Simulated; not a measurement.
# C_Sr in SrO (Fm-3m), charge +2, part 2 of 3

One charge state (+2) of a substitutional impurity in SrO (Fm-3m), run in a cell of 54 host atoms with 1 Sr taken out and 1 C put in.

Plane-wave PAW DFT, r2SCAN; relaxation and single points of a defect supercell at fixed charge in a uniform background.

So far. Step 2 (Relaxation, r2SCAN): After 80 cycles the residual stands at 0.064, against 0.072 at cycle 41 and a least value of 0.055. The cap of 80 cycles in the input ended the loop.

### 3. Geometry

Level of this step: plane-wave PAW DFT, r2SCAN; relaxation of all atoms of a defect supercell at fixed charge in a uniform background; PAW set soft_1.

Random displacements of about 0.05 Å break the site symmetry at the start, so that the relaxation can reach a distorted minimum if there is one. Forces are taken at one point at (¼, ¼, ¼). The cell holds 2 electrons fewer than the neutral one, with a uniform background that keeps it neutral on the whole.

The mend: a small smearing, so that levels that cross can share an electron.

qp2.relax_smeared/input.yaml

```yaml
crystal:
  lattice:
    - [0.0, 2.58013597, 2.58013597]
    - [2.58013597, 0.0, 2.58013597]
    - [2.58013597, 2.58013597, 0.0]
  atoms:
    - { symbol: Sr, position: [0.5, 0.5, 0.5] }
    - { symbol: O, position: [0.0, 0.0, 0.0] }
  supercell: [3, 3, 3]
  defects: [{ substitution: { at: 26, symbol: C } }]
total_charge: 2
basis:
  ecutwfc: 500
  xc_grid: 2
hamiltonian:
  xc: r2scan
  pseudopotentials: { kind: paw, paw: { folder: soft_1 } }
kpoints:
  mp_grid: { grid: [1, 1, 1], shift: [0.25, 0.25, 0.25] }
scf:
  occupations: { method: fermi_dirac, width: 0.01 }
  max_iter: 80
output:
  forces: true
  charged_corrections: { epsilon: 3.86, static_epsilon: 21.43 }
relax:
  f_tol: 0.02
  max_steps: 80
  random_displacement: { amplitude: 0.05, seed: 3468 }
checkpoint:
  write: "../qp2.relax_smeared.run"
  compress: false
  write_wavefunctions: true
  write_every: 100000
```

Command:

```
$ dft run input.yaml --threads 8 --pin off --max-ram 15073MiB --backend cpu --events-out ev --progress --plain --runs-dir out
```

Numbers of over 12 decimals in the logs are rounded to 6 here.

Log:

```text
[...]
Crystal: 54 atoms, lattice volume = 927.516 Å³
Basis set: ecut = 500 eV, 23505 PW (Γ), exchange–correlation on 160×160×160 points (8 copies of the dense FFT grid, shifted against one another)
Bands: 266, of which v1, the nominal top of the filled ones, is band 212 counted from 1 (211 counted from 0)
Symmetry: 1 space group operations
k-points: 1
[...]
SCF iter   1: F=—  HF=-108143.048119 eV  |F-HF|=—  |Δ(HF+E_count)|=         —  Δρ=7.86e-2  dr2=9.93e1  dr2_τ=2.85e0  ethr=3.10e-3  ⟨swp⟩=11.0  Hψ=1591  notcnv=0  defer=35
[...]
SCF iter  21: F=-108128.076462 eV  HF=-108128.076466 eV  |F-HF|=4.02e-6  |Δ(HF+E_count)|=   1.46e-7  Δρ=2.01e-5  dr2=5.05e-6  dr2_τ=3.77e-7  ethr=2.36e-9  ⟨swp⟩=3.0  Hψ=696  notcnv=0
SCF 1 converged in 21 iterations: F = -108128.076462 eV  dr2 = 5.05e-6
[...]
relax step   1: F+E_penalty+E_count = -108128.07646153 eV  Δ(F+E_penalty+E_count) = +0.000e0 eV  max|allowed force component| = 9.030e-1 eV/Å  Δτ_max = 0.0000 Å  (21 SCF iters, dr2 threshold 1.00e-5 eV, accepted)
[... the SCF cycles and remarks between the steps are left out from here to the last step ...]
relax step   2: F+E_penalty+E_count = -108128.30906956 eV  Δ(F+E_penalty+E_count) = -2.326e-1 eV  max|allowed force component| = 9.160e-1 eV/Å  Δτ_max = 0.1948 Å  (22 SCF iters, dr2 threshold 5.10e-5 eV, accepted)
relax step   3: F+E_penalty+E_count = -108128.74849950 eV  Δ(F+E_penalty+E_count) = -4.394e-1 eV  max|allowed force component| = 3.233e-1 eV/Å  Δτ_max = 0.0813 Å  (17 SCF iters, dr2 threshold 5.24e-5 eV, accepted)
relax step   4: F+E_penalty+E_count = -108128.92296142 eV  Δ(F+E_penalty+E_count) = -1.745e-1 eV  max|allowed force component| = 9.862e-1 eV/Å  Δτ_max = 0.1950 Å  (16 SCF iters, dr2 threshold 1.30e-5 eV, accepted)
relax step   5: F+E_penalty+E_count = -108129.40474894 eV  Δ(F+E_penalty+E_count) = -4.818e-1 eV  max|allowed force component| = 1.954e0 eV/Å  Δτ_max = 0.1992 Å  (17 SCF iters, dr2 threshold 1.00e-4 eV, accepted)
relax step   6: F+E_penalty+E_count = -108130.64312917 eV  Δ(F+E_penalty+E_count) = -1.238e0 eV  max|allowed force component| = 3.855e0 eV/Å  Δτ_max = 0.1948 Å  (16 SCF iters, dr2 threshold 1.00e-4 eV, accepted)
relax step   7: F+E_penalty+E_count = -108132.43716620 eV  Δ(F+E_penalty+E_count) = -1.794e0 eV  max|allowed force component| = 5.282e0 eV/Å  Δτ_max = 0.1998 Å  (16 SCF iters, dr2 threshold 1.00e-4 eV, accepted)
relax step   8: F+E_penalty+E_count = -108131.78831236 eV  Δ(F+E_penalty+E_count) = +6.489e-1 eV  max|allowed force component| = 2.164e1 eV/Å  Δτ_max = 0.1988 Å  (13 SCF iters, dr2 threshold 1.00e-4 eV, rejected (line search))
relax step   9: F+E_penalty+E_count = -108133.14154337 eV  Δ(F+E_penalty+E_count) = -7.044e-1 eV  max|allowed force component| = 3.906e0 eV/Å  Δτ_max = 0.0965 Å  (23 SCF iters, accepted)
relax step  10: F+E_penalty+E_count = -108133.42111085 eV  Δ(F+E_penalty+E_count) = -2.796e-1 eV  max|allowed force component| = 3.130e0 eV/Å  Δτ_max = 0.0973 Å  (13 SCF iters, dr2 threshold 1.00e-4 eV, accepted)
relax step  11: F+E_penalty+E_count = -108133.65476883 eV  Δ(F+E_penalty+E_count) = -2.337e-1 eV  max|allowed force component| = 6.407e-1 eV/Å  Δτ_max = 0.1461 Å  (14 SCF iters, dr2 threshold 1.00e-4 eV, accepted)
relax step  12: F+E_penalty+E_count = -108133.96534965 eV  Δ(F+E_penalty+E_count) = -3.106e-1 eV  max|allowed force component| = 1.503e0 eV/Å  Δτ_max = 0.1959 Å  (17 SCF iters, dr2 threshold 2.57e-5 eV, accepted)
relax step  13: F+E_penalty+E_count = -108134.47410432 eV  Δ(F+E_penalty+E_count) = -5.088e-1 eV  max|allowed force component| = 2.870e0 eV/Å  Δτ_max = 0.1956 Å  (11 SCF iters, dr2 threshold 1.00e-4 eV, accepted)
relax step  14: F+E_penalty+E_count = -108135.24516372 eV  Δ(F+E_penalty+E_count) = -7.711e-1 eV  max|allowed force component| = 3.812e0 eV/Å  Δτ_max = 0.1958 Å  (10 SCF iters, dr2 threshold 1.00e-4 eV, accepted)
relax step  15: F+E_penalty+E_count = -108136.49033101 eV  Δ(F+E_penalty+E_count) = -1.245e0 eV  max|allowed force component| = 4.696e0 eV/Å  Δτ_max = 0.2000 Å  (7 SCF iters, dr2 threshold 1.00e-4 eV, accepted)
relax step  16: F+E_penalty+E_count = -108138.05863688 eV  Δ(F+E_penalty+E_count) = -1.568e0 eV  max|allowed force component| = 3.999e0 eV/Å  Δτ_max = 0.2000 Å  (7 SCF iters, dr2 threshold 1.00e-4 eV, accepted)
relax step  17: F+E_penalty+E_count = -108139.31303962 eV  Δ(F+E_penalty+E_count) = -1.254e0 eV  max|allowed force component| = 1.781e0 eV/Å  Δτ_max = 0.1948 Å  (6 SCF iters, dr2 threshold 1.00e-4 eV, accepted)
relax step  18: F+E_penalty+E_count = -108139.61270359 eV  Δ(F+E_penalty+E_count) = -2.997e-1 eV  max|allowed force component| = 8.681e-1 eV/Å  Δτ_max = 0.2000 Å  (6 SCF iters, dr2 threshold 1.00e-4 eV, accepted)
relax step  19: F+E_penalty+E_count = -108139.40208800 eV  Δ(F+E_penalty+E_count) = +2.106e-1 eV  max|allowed force component| = 8.503e-1 eV/Å  Δτ_max = 0.2000 Å  (6 SCF iters, dr2 threshold 1.00e-4 eV, rejected (line search))
relax step  20: F+E_penalty+E_count = -108139.69839506 eV  Δ(F+E_penalty+E_count) = -8.569e-2 eV  max|allowed force component| = 2.981e-1 eV/Å  Δτ_max = 0.1000 Å  (9 SCF iters, accepted)
relax step  21: F+E_penalty+E_count = -108139.71562296 eV  Δ(F+E_penalty+E_count) = -1.723e-2 eV  max|allowed force component| = 2.004e-2 eV/Å  Δτ_max = 0.0653 Å  (6 SCF iters, dr2 threshold 1.05e-5 eV, accepted)
relax step  22: F+E_penalty+E_count = -108139.71562514 eV  Δ(F+E_penalty+E_count) = -2.188e-6 eV  max|allowed force component| = 2.018e-2 eV/Å  Δτ_max = 0.0000 Å  (4 SCF iters, accepted)
SCF iter   1: F=—  HF=-108139.713320 eV  |F-HF|=—  |Δ(HF+E_count)|=         —  Δρ=4.75e-4  dr2=7.85e-4  dr2_τ=6.86e-3  ethr=1.92e-6  ⟨swp⟩=6.0  Hψ=723  notcnv=0  defer=50
[...]
SCF iter   6: F=-108139.715779 eV  HF=-108139.715779 eV  |F-HF|=1.20e-8  |Δ(HF+E_count)|=   1.22e-8  Δρ=2.99e-6  dr2=6.02e-8  dr2_τ=6.48e-9  ethr=2.36e-11  ⟨swp⟩=4.0  Hψ=1108  notcnv=0
SCF 23 converged in 6 iterations: F = -108139.715779 eV  dr2 = 6.02e-8
relax step  23: F+E_penalty+E_count = -108139.71577935 eV  Δ(F+E_penalty+E_count) = -1.542e-4 eV  max|allowed force component| = 4.664e-3 eV/Å  Δτ_max = 0.0074 Å  (6 SCF iters, accepted)
NSCF: frozen V_eff on 1 k-points
the band table was solved once a step of the walk had ended and its energy, with any forces and stress, was formed, with the checks that follow a solve (1287 applications of the Hamiltonian). They found nothing against the state; [...]
iter 1 solved again at ethr=1.42e-11 eV; its pass at ethr=3.10e-3 eV (dr2=6.04e-8 eV) is discarded
[...]
SCF iter   2: F=-108139.715779 eV  HF=-108139.715779 eV  |F-HF|=1.07e-8  |Δ(HF+E_count)|=   1.36e-8  Δρ=1.61e-6  dr2=2.10e-8  dr2_τ=1.55e-9  ethr=1.42e-11  ⟨swp⟩=4.0  Hψ=748  notcnv=0
SCF 24 converged in 2 iterations: F = -108139.715779 eV  dr2 = 2.10e-8
[...]
SCF converged after 2 iterations
Free energy (F): -108139.715779 eV
[...]
Internal energy: -108139.715779 eV  (E = F + TS)
E sigma→0 (E₀):  -108139.715779 eV
Fermi energy:    9.312988 eV
[...]
--- Forces (eV/Å), atoms counted from 1 ---
  atom   1  Sr    -0.00019528    -0.00027151     0.00010138
  atom   2  O     -0.00036659    -0.00099890    -0.00009551
  [... 6 atoms left out ...]
  atom   9  Sr    -0.00011184     0.00067464     0.00057319
  [... 1 atom left out ...]
  atom  11  Sr    -0.00001438     0.00083183    -0.00107540
  [... 3 atoms left out ...]
  atom  15  Sr    -0.00037281     0.00082912     0.00036126
  [... 11 atoms left out ...]
  atom  27  C      0.00274299     0.00215778     0.00477715
  [... 2 atoms left out ...]
  atom  30  O     -0.00058352    -0.00182518    -0.00327492
  [... 3 atoms left out ...]
  atom  34  O     -0.00041661    -0.00100726     0.00059803
  [... 1 atom left out ...]
  atom  36  O      0.00133145    -0.00356129    -0.00261999
  [... 9 atoms left out ...]
  atom  46  O     -0.00049603     0.00007065     0.00026370
  [... 1 atom left out ...]
  atom  48  O     -0.00388788     0.00109868    -0.00138534
  [... 3 atoms left out ...]
  atom  52  O     -0.00005330     0.00004579    -0.00090558
  [... 2 atoms left out ...]
  max |Σ_I F_I| component: 4.45e-3 eV/Å
--- Charged-cell corrections in eV (Makov–Payne, q = +2.000 e, ε = 21.430) ---
  F (periodic)     = -108139.715779  (uncorrected; the corrections below are reported, never added to it)
  E_corr1          = +0.398008  (monopole, q²α_M/2εL)
  F Makov-Payne    = -108139.317771  (F + E_corr1; no measured alignment; for a localised charge, not one spread in a band: unchecked)
  no potential alignment in this run, which stands beside a crystal: run the host's input off dft write-host-input, and read the two finished runs by dft place-levels (neither reads a slab, a wire or a sheet, whose cell leaves a vacuum)
--- Band table (eV) ---
[...]
--- Relaxed structure (23 steps of the walk, 21 accepted, 0 SCFs on fresh bases) ---
  F+E_penalty+E_count = -108139.71577935 eV   max|allowed force component| = 4.664e-3 eV/Å
  atoms:
    - { symbol: Sr, position: [0.165558, 0.165855, 0.169348] }
    - { symbol: O, position: [0.005626, 0.005898, -0.016244] }
    [... 6 atoms left out ...]
    - { symbol: Sr, position: [0.167522, 0.511645, 0.490473] }
    [... 1 atom left out ...]
    - { symbol: Sr, position: [0.149007, 0.500316, 0.851503] }
    [... 3 atoms left out ...]
    - { symbol: Sr, position: [0.167544, 0.831525, 0.490503] }
    [... 11 atoms left out ...]
    - { symbol: C, position: [0.455501, 0.455721, 0.634287] }
    [... 2 atoms left out ...]
    - { symbol: O, position: [0.384990, 0.385197, 0.640277] }
    [... 3 atoms left out ...]
    - { symbol: O, position: [0.316886, 0.683637, 0.317000] }
    [... 1 atom left out ...]
    - { symbol: O, position: [0.384974, 0.590769, 0.640279] }
    [... 9 atoms left out ...]
    - { symbol: O, position: [0.683342, 0.317200, 0.316973] }
    [... 1 atom left out ...]
    - { symbol: O, position: [0.590537, 0.385182, 0.640318] }
    [... 3 atoms left out ...]
    - { symbol: O, position: [0.683312, 0.683612, 0.316939] }
    [... 2 atoms left out ...]
```

Elapsed: 5.7 min, on 8 threads of Arm Neoverse V1, shared host; peak memory 2.3 GiB.

The steps of the relaxation (22 of 23):

```tsv
step	energy less that of the first step (eV)	largest force component (eV/Å)
1	0.0000	0.9030
2	-0.2326	0.9160
3	-0.6720	0.3233
4	-0.8465	0.9862
5	-1.3283	1.9544
6	-2.5667	3.8554
7	-4.3607	5.2823
8	-3.7119	21.6370
9	-5.0651	3.9059
10	-5.3446	3.1297
11	-5.5783	0.6407
13	-6.3976	2.8698
14	-7.1687	3.8119
15	-8.4139	4.6961
16	-9.9822	3.9993
17	-11.2366	1.7805
18	-11.5362	0.8681
19	-11.3256	0.8503
20	-11.6219	0.2981
21	-11.6392	0.0200
22	-11.6392	0.0202
23	-11.6393	0.0047
```

Relaxation steps 8, 19 were tried and not accepted.

The atoms that moved most (Å, from the sites as typed, ahead of the random displacement, the mean shift of all atoms taken out):

```tsv
atom	dx	dy	dz	length
C27	0.693	0.694	-0.693	1.201
O30	0.194	0.194	0.796	0.842
O36	-0.795	0.194	-0.193	0.841
O48	0.194	-0.794	-0.193	0.840
O46	-0.255	0.001	-0.001	0.255
O34	0.001	-0.255	-0.001	0.255
O52	0.001	0.001	0.255	0.255
Sr29	0.140	0.141	-0.002	0.199
```

The largest force component ends at 0.0047 eV/Å, within the tolerance of 0.02 eV/Å. The energy fell by 11.64 eV, counted from the randomly displaced start.

Neighbours of C27 at the end:

```tsv
atom	distance (Å)
O30	1.300
O36	1.300
O48	1.300
Sr23	2.948
Sr11	2.949
Sr29	2.949
O26	3.246
O52	3.661
O46	3.662
O34	3.662
```

Among the atoms that came to bonding distance: O30–C27 1.30 Å (from 2.58); O36–C27 1.30 Å (from 2.58); O48–C27 1.30 Å (from 2.58).

[end of part 2 of 3]

[Logs are printed without paths, hosts, clocks, repeated set-up lines and the standing remarks that a program may print on its own settings, such as how far it seeks lower states.]

[Hosts, paths, dates, database ids (printed as entryN), source tags and the programs' standing remarks are cut or masked in the printed files.]

[A defect's name tells the site on which it was built; relaxed atoms can leave that site.]

[For some hosts the program warned that the k-mesh of the response run may be too coarse for force constants and the static dielectric constant; such warnings are not shown here.]
